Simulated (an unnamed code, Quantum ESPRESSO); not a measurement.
## MgCd (Pm-3m): faulty phonon inputs

Aim: a sound run on MgCd (Pm-3m), then inputs with one fault each.

Main program and level: Quantum ESPRESSO 7.5; DFT PBEsol, scalar-relativistic, plane waves, PseudoDojo norm-conserving pseudopotentials.

Report form: the programs' logs are mostly left out.

## (1) Starting point

The structure is cubic, space group Pm-3m (No. 221). The conventional cell has a = 3.455 Å, b = 3.455 Å, c = 3.455 Å, α = 90.00°, β = 90.00°, γ = 90.00°. Nearest to Mg lie 8 Cd at 2.99 Å. Cd has 8 Mg at 2.99 Å nearest. Farther neighbours are not listed.

## (2) Self-consistent run for the response

Perturbation theory inherits every error of the wavefunctions, so the threshold is set near the limit of the arithmetic. Occupations are smeared.

scf.in

```
&CONTROL
  calculation = 'scf'
  prefix      = 'x'
  outdir      = './tmp'
  pseudo_dir  = './pseudo'
  tprnfor     = .true.
  tstress     = .true.
/
&SYSTEM
  ibrav       = 0
  nat         = 2
  ntyp        = 2
  ecutwfc     = 102.0
  occupations = 'smearing'
  smearing    = 'mv'
  degauss     = 0.02
/
&ELECTRONS
  conv_thr         = 1.0d-12
  mixing_beta      = 0.7
  electron_maxstep = 100
/
ATOMIC_SPECIES
 Mg     24.3050  Mg.upf
 Cd    112.4140  Cd.upf
CELL_PARAMETERS angstrom
     3.454648048    0.000000000    0.000000000
     0.000000000    3.454648048    0.000000000
     0.000000000    0.000000000    3.454648048
ATOMIC_POSITIONS crystal
 Mg     0.500000000   0.500000000   0.500000000
 Cd     0.000000000   0.000000000   0.000000000
K_POINTS automatic
 10 10 10 0 0 0
```

Run with:

```sh
$ OMP_NUM_THREADS=1 mpirun -n 4 pw.x -nk 4 -in scf.in > scf.out
```

Wall time 18 s (4 MPI ranks of Arm Neoverse V2, shared host).

This step gave:

* volume per atom: 20.61 Å³
* pressure: -0.017 GPa
* gap on the k-mesh: 0 eV

The cell stands at -0.017 GPa, close enough for phonons.

## (3) Linear response at Γ

At q = 0 one unit cell holds all displacements; symmetry groups them into irreducible representations that are solved one by one. With smeared occupations no response to a homogeneous field can be asked.

ph.in

```
phonons
&INPUTPH
  prefix       = 'x'
  outdir       = './tmp'
  fildyn       = 'g.dyn'
  tr2_ph       = 1.0d-18
  alpha_mix(1) = 0.4
  nmix_ph      = 8
/
0.000000000000 0.000000000000 0.000000000000
```

Run with:

```sh
$ OMP_NUM_THREADS=1 mpirun -n 4 ph.x -nk 4 -in ph.in > ph.out
```

It took 5.4 min on 4 MPI ranks; 21 min of CPU time.

Read from the output:

| Property | Result |
| --- | --- |
| largest acoustic frequency at the zone centre before the sum rule | -28.05 cm⁻¹ |
| highest optical zone-centre mode (no LO-TO term) | 179.0 cm⁻¹ |
| lowest optical zone-centre mode | 179.0 cm⁻¹ |

The acoustic modes at Γ come out as far as 28.1 cm⁻¹ from zero, where they should vanish, a sizeable error of basis and grid or of the response kernel of this functional.

## (4) Zone-centre response: a threshold far too loose

A fault is put into the input on purpose.

It starts from a fresh copy of the ground state of step 2.

ph.in

```
phonons
&INPUTPH
  prefix       = 'x'
  outdir       = './tmp'
  fildyn       = 'b.dyn'
  tr2_ph       = 1.0d-04
  alpha_mix(1) = 0.4
  nmix_ph      = 8
/
0.000000000000 0.000000000000 0.000000000000
```

Elapsed: 24 s, on 4 MPI ranks.

The program raised no error, yet the settings are not those of a careful run.

The fault: a threshold far too loose; the modes run from -8475 to -5942 cm⁻¹, where the sound run has -28 to 179 cm⁻¹.

The self-consistent response stops after a few iterations; the threshold belongs many orders lower.

## (5) Ground state: Gamma-only wave functions

Changes to scf.in since step 2:

```diff
@@ -18,5 +18,5 @@
 &ELECTRONS
-  conv_thr         = 1.0d-12
+  conv_thr         = 1.0d-10
   mixing_beta      = 0.7
-  electron_maxstep = 100
+  electron_maxstep = 60
 /
@@ -32,3 +32,2 @@
  Cd     0.000000000   0.000000000   0.000000000
-K_POINTS automatic
- 10 10 10 0 0 0
+K_POINTS gamma
```

Run with:

```sh
$ OMP_NUM_THREADS=1 mpirun -n 4 pw.x -nk 1 -in scf.in > scf.out
```

Wall time 0.92 s (4 MPI ranks); 3.3 s of CPU time.

The program raised no error, yet the settings are not those of a careful run.

The fault: Gamma-only wave functions; the pressure is 8.376 GPa against -0.017 GPa in the sound run.

ph.x needs complex wavefunctions on a k mesh.

## (6) Zone-centre response: Gamma-only wave functions

The response is run on the faulty ground state of the step before.

It starts from a fresh copy of the ground state of step 5.

Changes to ph.in since step 4:

```diff
@@ -5,5 +5,6 @@
   fildyn       = 'b.dyn'
-  tr2_ph       = 1.0d-04
+  tr2_ph       = 1.0d-18
   alpha_mix(1) = 0.4
   nmix_ph      = 8
+  niter_ph     = 50
 /
```

Run with:

```sh
$ OMP_NUM_THREADS=1 mpirun -n 4 ph.x -nk 1 -in ph.in > ph.out
```

Elapsed: 0.59 s, on 4 MPI ranks.

The program refused the input: “Error in routine phq_readin (1): cannot start from pw.x data file using Gamma-point tricks”.

The fault: Gamma-only wave functions.

ph.x needs complex wavefunctions on a k mesh.

## (7) What came out

```yaml
a_threshold_far_too_loose_ph_x: ran to the end; the modes run from -8475 to -5942 cm⁻¹, where the sound run has -28 to 179 cm⁻¹
gamma_only_wave_functions_pw_x: ran to the end; the pressure is 8.376 GPa against -0.017 GPa in the sound run
gamma_only_wave_functions_ph_x: refused: Error in routine phq_readin (1): cannot start from pw.x data file using Gamma-point tricks
```

**Reading.** An error message ends the chain for Gamma-only wave functions. It runs on without an error for a threshold far too loose; there the results, not the exit status, have to be read.

[Host names and launcher messages were left out of these logs when they were recorded.]

[Logs are printed without paths, hosts, clocks, repeated set-up lines and the standing remarks that a program may print on its own settings, such as how far it seeks lower states.]

[Hosts, paths, dates, database ids (printed as entryN), source tags and the programs' standing remarks are cut or masked in the printed files.]
